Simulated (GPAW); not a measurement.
Planning a run of GPAW 26.7.0 on WO3 (P6/mmm). The input:

```python
import json
import numpy as np
from gpaw.mpi import world
from ase import Atoms
from gpaw import GPAW, PW, FermiDirac

atoms = Atoms(['W', 'W', 'W', 'O', 'O', 'O', 'O', 'O', 'O', 'O', 'O', 'O'],
    cell=[[7.2980000000, 0.0000000000, 0.0000000000],
      [-3.6490000000, 6.3202533968, 0.0000000000],
      [0.0000000000, 0.0000000000, 3.8990000000]],
    scaled_positions=[[0.5000000000, 0.0000000000, 0.0000000000],
      [0.5000000000, 0.5000000000, 0.0000000000],
      [0.0000000000, 0.5000000000, 0.0000000000],
      [0.5000000000, 0.0000000000, 0.5000000000],
      [0.5000000000, 0.5000000000, 0.5000000000],
      [0.0000000000, 0.5000000000, 0.5000000000],
      [0.2120000000, 0.4240000000, 0.0000000000],
      [0.7880000000, 0.2120000000, 0.0000000000],
      [0.5760000000, 0.7880000000, 0.0000000000],
      [0.7880000000, 0.5760000000, 0.0000000000],
      [0.2120000000, 0.7880000000, 0.0000000000],
      [0.4240000000, 0.2120000000, 0.0000000000]],
    pbc=(True, True, True))
calc = GPAW(mode=PW(600),
    xc='LDA',
    kpts={'size': (3, 3, 6), 'gamma': True},
    occupations=FermiDirac(0.001),
    nbands=-12,
    convergence={'density': 1e-6, 'bands': -3},
    maxiter=100,
    txt='gs.txt')
atoms.calc = calc
res = {'energy': atoms.get_potential_energy()}
kpts = calc.get_ibz_k_points()
res['kpts'] = kpts
res['eigenvalues'] = [calc.get_eigenvalues(kpt=k) for k in range(len(kpts))]
res['n_electrons'] = calc.get_number_of_electrons()
calc.write('gs.gpw')

if world.rank == 0:
    with open('result.json', 'w') as f:
        json.dump(res, f, default=lambda x: x.tolist())
```

```sh
mpirun -n 4 gpaw python run.py
```

**Question.** How long will it take on 4 MPI ranks of Arm Neoverse V2, shared host, and how much memory?

It took 32 s; on shared hardware allow 16 s to 65 s. Peak host memory was 1.1 GiB.

[Paths, hosts, dates, memory and timing lines, banners, echoed tables and standing remarks are left out of the program output.]

[Logs are printed without paths, hosts, clocks, repeated set-up lines and the standing remarks that a program may print on its own settings, such as how far it seeks lower states.]

[Runs of the session that timed out or met a known fault of the program may be left out.]

[Hosts, paths, dates, database ids (printed as entryN), source tags and the programs' standing remarks are cut or masked in the printed files.]
